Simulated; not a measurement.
# Cost against accuracy in the optics of Te2Pd (model structure)

Aim: to see which settings the spectrum of Te2Pd (model structure) depends on, and what each costs. The structure is a model built here, which may or may not match a known phase.

Calculated with an electronic-structure code; DFT, PBE, plane-wave PAW, default files, scalar-relativistic, independent-particle optical response without local fields.

## 1. Set-up

The cell holds 3 atoms: 2 Te and 1 Pd. Cell: a = 3.991 Å, b = 3.991 Å, c = 29.276 Å, α = 90.0°, β = 90.0°, γ = 120.0°. All Ni replaced by Pd in a single layer of NiTe2. Vacuum lies along c. The height across the vacuum is the one that the program set for its solve, not the one typed.

## 2. Relaxation

The structure was built or cut out here, so it is relaxed before any spectrum is computed.

This step: DFT, PBE, plane-wave PAW, default files, scalar-relativistic, relaxation.

input.yaml

```yaml
crystal:
  lattice:
    - [3.99130875, 0.0, 0.0]
    - [-1.99565438, 3.45657477, 0.0]
    - [0.0, 0.0, 18.6485]
  atoms:
    - { symbol: Te, position: [0.0, 0.0, 0.57340769] }
    - { symbol: Te, position: [0.66666667, 0.33333333, 0.42659231] }
    - { symbol: Pd, position: [0.33333333, 0.66666667, 0.5] }
  periodic: [true, true, false]
kpoints:
  mp_grid: { grid: [8, 8, 1] }
scf:
  occupations: { method: fermi_dirac, width: 0.05 }
hamiltonian:
  xc: pbe
  pseudopotentials: { kind: paw }
output:
  forces: true
  stress: true
relax:
  f_tol: 0.02
  max_steps: 50
  cell: {}
```

The run is started by

```
$ dft run input.yaml --threads 4 --pin off --max-ram 8192MiB --backend cpu --events-out ev --progress --plain --runs-dir out
```

Numbers of over 12 decimals in the logs are rounded to 6 here.

Log:

```text
[...]
F+E_penalty+E_count = -20933.49625065 eV   max|allowed force component| = 9.572e-3 eV/Å   (the final SCF, on the basis selected at the relaxed cell)
  cell:  # Å, volume = 410.2410 Å³
    - [4.022537, 2.909337350347879e-9, 0]
    - [-2.011268, 3.483619, 0]
    - [0, 0, 29.27577322786]
  atoms:
    - { symbol: Te, position: [0, 0, 0.365768] }
    - { symbol: Te, position: [0.666667, 0.333333, 0.271226] }
    - { symbol: Pd, position: [0.333333, 0.666667, 0.318497] }
[key lines of the parts left out:]
SCF converged after 7 iterations
Free energy (F): -20933.496251 eV
Fermi energy:    -4.500444 eV
P = ½ c Tr σ = 0.0386 N/m
```

The job ended after 14 s (4 threads of Intel Xeon Platinum 8259CL at 2.50GHz (Skylake/Cascade Lake), shared host; peak memory 0.81 GiB; 49 s of CPU time).

With the open boundary the program solves in a cell lengthened to 29.3 Å along the normal; volumes below are of that cell.

Relaxation path:

| step | energy less that of the first step (eV) | largest force component (eV/Å) | volume (Å³) |
| --- | --- | --- | --- |
| 1 | 0.0000 | 0.2756 | 403.90 |
| 2 | 0.0313 | 0.5521 | 408.60 |
| 3 | -0.0120 | 0.0357 | 408.73 |
| 4 | -0.0125 | 0.0095 | 410.24 |
| 5* | -0.0127 | 0.0096 | 410.24 |

Relaxation steps marked * repeat the geometry before them on a plane-wave basis chosen anew for their cell, so energy and pressure can jump there. Relaxation step 2 was tried and not accepted.

The run keeps the 12 symmetry operations that it works with, so distortions that break them were not tested.

| cell as run | before | after | change |
| --- | --- | --- | --- |
| a (Å) | 3.991 | 4.023 | +0.8 % |
| b (Å) | 3.991 | 4.023 | +0.8 % |

The atoms that moved most (Å, along periodic axes as changes of fractional coordinates times the final cell, across vacuum about the mean position):

| atom | dx | dy | dz | length |
| --- | --- | --- | --- | --- |
| Te2 | 0.000 | 0.000 | -0.015 | 0.015 |
| Te1 | 0.000 | 0.000 | 0.015 | 0.015 |

Final coordinates:

```xyz
3
Lattice="4.0225 0.0000 0.0000 -2.0113 3.4836 0.0000 0.0000 0.0000 29.2758" Properties=species:S:1:pos:R:3
Te    0.0000    0.0000   10.7081
Te    2.0113    1.1612    7.9404
Pd    0.0000    2.3224    9.3243
```

The relaxation ends with a largest force component of 0.0096 eV/Å.

## 3. Spectrum

With the density converged, the vertical transitions are summed over the zone.

This step: DFT, PBE, plane-wave PAW, default files, scalar-relativistic, independent-particle optical response without local fields.

input.yaml

```yaml
crystal:
  lattice:
    - [4.0225367928, 2.9e-09, 0.0]
    - [-2.0112683989, 3.4836190488, 0.0]
    - [0.0, 0.0, 17.77]
  atoms:
    - { symbol: Te, position: [0.0, 0.0, 0.5778781321] }
    - { symbol: Te, position: [0.6666666667, 0.3333333333, 0.4221218679] }
    - { symbol: Pd, position: [0.3333333333, 0.6666666667, 0.5] }
kpoints:
  mp_grid: { grid: [8, 8, 1] }
scf:
  occupations: { method: gaussian, width: 0.02 }
hamiltonian:
  xc: pbe
  pseudopotentials: { kind: paw }
output:
  optics:
    e_range: [0, 10]
    de: 0.05
    sigma: 0.1
    nscf_kmesh: { grid: [15, 15, 1] }
    bands: { spectra_wanted_up_to: 10 }
```

Log:

```text
[...]
Crystal: 3 atoms, lattice volume = 249.011 Å³
Basis set: ecut = 420 eV, 4895 PW (Γ)
Bands: 30, of which v1, the nominal top of the filled ones, is band 25 counted from 1 (24 counted from 0)
[...]
k-points: 10 of 64
[...]
SCF 1 converged in 10 iterations: F = -20933.495560 eV  dr2 = 3.16e-12
[...]
SCF converged after 10 iterations
Free energy (F): -20933.495560 eV
[...]
Fermi energy:    0.643094 eV
[...]
(head of the table of spectra)
# eps_inf(xx yy zz) = 16.989472 16.989472 4.601379
# eps_inf_bands = all
# eps_inf_summed_bands(xx yy zz) = 16.909816 16.909816 4.519388
# eps_inf_completed(xx yy zz) = 16.989472 16.989472 4.601379
# k_sum = mesh_cells
# eps2_relative_error = 0.0006
# eps_inf_relative_error = 0.0038
# f_sum_n_eff(xx yy zz) = 19.531894 19.531894 19.261664 of n_electrons = 50.000000
# f_sum_n_eff_momentum_only(xx yy zz) = 13.711995 13.711995 13.554154
# n_bands = 55
# n_bands_set_by = photon_energy
# valid_up_to_ev = 14.469387
# evaluated_top_ev = 102.100000
# all_electron_strengths = true
# band_completion = completed
# lanczos_steps = 10
# wanted_up_to_ev = 10.000000
# change_inside_cells = 0.0008 (estimated)
```

The job ended after 28 s (4 threads; peak memory 1.3 GiB; 1.7 min of CPU time).

Read-outs, printed or worked out from the files:

- static polarisability along x: 22.61 Å
- onset (0.5 % absorbance, or the direct gap if higher): 0.5666 eV
- strongest absorbance peak: 1.031 eV
- peak absorbance: 18.15 %
- least direct gap on the mesh: 0.5666 eV
- bands summed: 55
- spectra valid up to: 14.47 eV
- program's estimate of the k-sum error in Im epsilon: 0.06 %
- electrons in the f-sum: 19.53

The absorbance of the free sheet, E ∥ x or y has structure finer than the step of the table below, so its rows give means over 0.25 eV, whole bins alone (the curve runs from 0 to 10 eV). Peaks (eV: height): 1.050: 18.1, 2.250: 11.7, 3.000: 12.4, 5.650: 15.0, 6.150: 12.6, 8.750: 9.79, 9.800: 11.8.

Table of absorbance of the free sheet, E ∥ x or y by photon energy; means over each step:

| photon energy (eV) | absorbance of the free sheet, E ∥ x or y (%) |
| --- | --- |
| 0.25 | 0.00563 |
| 0.50 | 2.81 |
| 0.75 | 11.0 |
| 1.00 | 17.0 |
| 1.25 | 14.0 |
| 1.50 | 11.6 |
| 1.75 | 11.3 |
| 2.00 | 9.36 |
| 2.25 | 11.1 |
| 2.50 | 10.2 |
| 2.75 | 8.20 |
| 3.00 | 11.3 |
| 3.25 | 4.84 |
| 3.50 | 2.70 |
| 3.75 | 3.14 |
| 4.00 | 5.10 |
| 4.25 | 5.60 |
| 4.50 | 2.15 |
| 4.75 | 3.90 |
| 5.00 | 6.44 |
| 5.25 | 11.2 |
| 5.50 | 13.5 |
| 5.75 | 13.0 |
| 6.00 | 11.0 |
| 6.25 | 11.3 |
| 6.50 | 9.29 |
| 6.75 | 8.89 |
| 7.00 | 9.43 |
| 7.25 | 7.74 |
| 7.50 | 6.70 |
| 7.75 | 6.61 |
| 8.00 | 5.97 |
| 8.25 | 6.27 |
| 8.50 | 7.92 |
| 8.75 | 9.43 |
| 9.00 | 7.98 |
| 9.25 | 7.76 |
| 9.50 | 10.2 |
| 9.75 | 11.5 |

## 4. Settings drawn wide

A run with unusual but legal settings.

Changes to input.yaml since step 3:

```diff
@@ -10,5 +10,6 @@
 kpoints:
-  mp_grid: { grid: [8, 8, 1] }
+  mp_grid: { grid: [5, 5, 1] }
 scf:
-  occupations: { method: gaussian, width: 0.02 }
+  occupations: { method: tetrahedron_uncorrected }
+  n_extra_bands: 8
 hamiltonian:
```

Log:

```text
[...]
Crystal: 3 atoms, lattice volume = 249.011 Å³
Basis set: ecut = 420 eV, 4895 PW (Γ)
Bands: 33, of which v1, the nominal top of the filled ones, is band 25 counted from 1 (24 counted from 0)
Symmetry: 12 space group operations
[...]
k-points: 5 of 25
[...]
SCF iter   1: F=—  HF=-20933.416721 eV  |F-HF|=—  |Δ(HF+E_count)|=         —  Δρ=3.71e-3  dr2=6.15e-2  ethr=1.77e-3  ⟨swp⟩=8.6  Hψ=839  notcnv=0
[...]
SCF iter  10: F=-20933.410216 eV  HF=-20933.410216 eV  |F-HF|=0.00e0  |Δ(HF+E_count)|=  6.18e-11  Δρ=4.45e-8  dr2=7.10e-12  ethr=1.00e-12  ⟨swp⟩=7.6  Hψ=551  notcnv=0
SCF 1 converged in 10 iterations: F = -20933.410216 eV  dr2 = 7.10e-12
[...]
NSCF: frozen V_eff on 27 k-points
[...]
output.optics: what the bands over the 55 summed would add to eps1, eps2 and the energy-loss function is held between a lower and an upper bound (10 Lanczos steps). eps1, eps2 and their loss function (loss_summed_bands) are given on every row as the summed bands alone make them. Along an axis, on a row where the two bounds hold the loss function to about 1 % of the greater of itself and 0.5 % of |1/eps|, its cell (loss_completed) is given, with the completed eps1 and eps2 that it is formed of (a cell that is left empty reads nan in the table and null in the record). The two bounds hold it so along every axis on all 201 rows up to 10.000 eV. [rest of the remark cut]
SCF converged after 10 iterations
Free energy (F): -20933.410216 eV
[...]
Internal energy: -20933.410216 eV  (E = F + TS)
E sigma→0 (E₀):  -20933.410216 eV
Fermi energy:    0.508012 eV
[...]
--- Band table (eV; the first three rows and the last of 5) ---
  k-point 0: bands = [... 21 lower, -1.4982, -0.1882, 0.5080, 0.5080, 2.1540, 2.1540, 4.3112, 4.5708, ... 4 higher]
  k-point 1: bands = [... 21 lower, -1.9259, -0.7675, -0.0788, 0.2112, 0.7577, 1.9703, 4.8662, 5.1285, ... 4 higher]
  k-point 2: bands = [... 21 lower, -2.3083, -2.2057, -1.2530, -0.9127, 1.3961, 1.9594, 4.1996, 5.6328, ... 4 higher]
  k-point 4: bands = [... 21 lower, -2.7136, -2.3554, -1.4110, -1.2107, 1.0591, 1.4007, 5.2367, 6.6066, ... 4 higher]
```

It took 27 s on 4 threads; peak memory 1.2 GiB; 1.7 min of CPU time.

The run finished with changed settings (kpoints.mp_grid.grid = [5, 5, 1], scf.occupations.method = "tetrahedron_uncorrected" and scf.n_extra_bands = 8); it serves as a test.

The static polarisability goes from 22.6 to 23.4 Å, the least direct gap goes from 0.567 to 0.547 eV, the onset goes from 0.567 to 0.547 eV and the strongest peak goes from 1.03 to 1.02 eV, at about the same cost.

The absorbance of the free sheet has structure finer than the step of the table below, so its rows give means over 0.5 eV, whole bins alone (the curve runs from 0 to 10 eV). Peaks (eV: height): sound run 1.05: 18.1, 2.25: 11.7, 3.00: 12.4, 5.65: 15.0, 6.15: 12.6, 8.75: 9.79, 9.80: 11.8; this run 1.00: 18.0, 2.25: 11.8, 3.00: 12.4, 5.65: 14.9, 6.15: 12.6, 8.75: 9.90, 9.80: 11.6.

The runs together. The absorbance of the free sheet by photon energy; means over each step:

| photon energy (eV) | sound run (%) | this run (%) |
| --- | --- | --- |
| 0.5 | 3.79 | 4.18 |
| 1.0 | 15.4 | 15.4 |
| 1.5 | 12.0 | 12.0 |
| 2.0 | 9.93 | 9.92 |
| 2.5 | 9.90 | 9.92 |
| 3.0 | 9.43 | 9.35 |
| 3.5 | 2.82 | 2.74 |
| 4.0 | 5.19 | 4.97 |
| 4.5 | 2.91 | 3.04 |
| 5.0 | 6.91 | 6.85 |
| 5.5 | 13.4 | 13.4 |
| 6.0 | 11.5 | 11.5 |
| 6.5 | 9.45 | 9.45 |
| 7.0 | 9.09 | 9.11 |
| 7.5 | 6.84 | 6.87 |
| 8.0 | 6.16 | 6.10 |
| 8.5 | 7.88 | 7.75 |
| 9.0 | 8.17 | 8.12 |
| 9.5 | 10.0 | 9.91 |

## 5. Summary of results

| Item | Value |
| --- | --- |
| static polarisability along x | 22.6 Å |
| onset (0.5 % absorbance, or the direct gap if higher) | 0.567 eV |
| strongest absorbance peak | 1.03 eV |
| peak absorbance | 18.1 % |

In words: Lines 0.1 eV wide carry a tail of absorption under the direct gap, past the threshold already at 0.45 eV. Excitons and phonon-assisted transitions are missing, and so are local fields; PBE gaps are as a rule too small, which pulls the onset down and the polarisability up. In the base run ε includes the program's bounded estimate of what the bands above those summed add. Spin-orbit coupling is left out although heavy atoms are present. In the base run the cell is 17.8 Å high, and the in-plane polarisability is (ε − 1) times that height over 4π; a run in another cell uses its own height.

[Logs are printed without paths, hosts, clocks, repeated set-up lines and the standing remarks that a program may print on its own settings, such as how far it seeks lower states.]

[Hosts, paths, dates, database ids (printed as entryN), source tags and the programs' standing remarks are cut or masked in the printed files.]
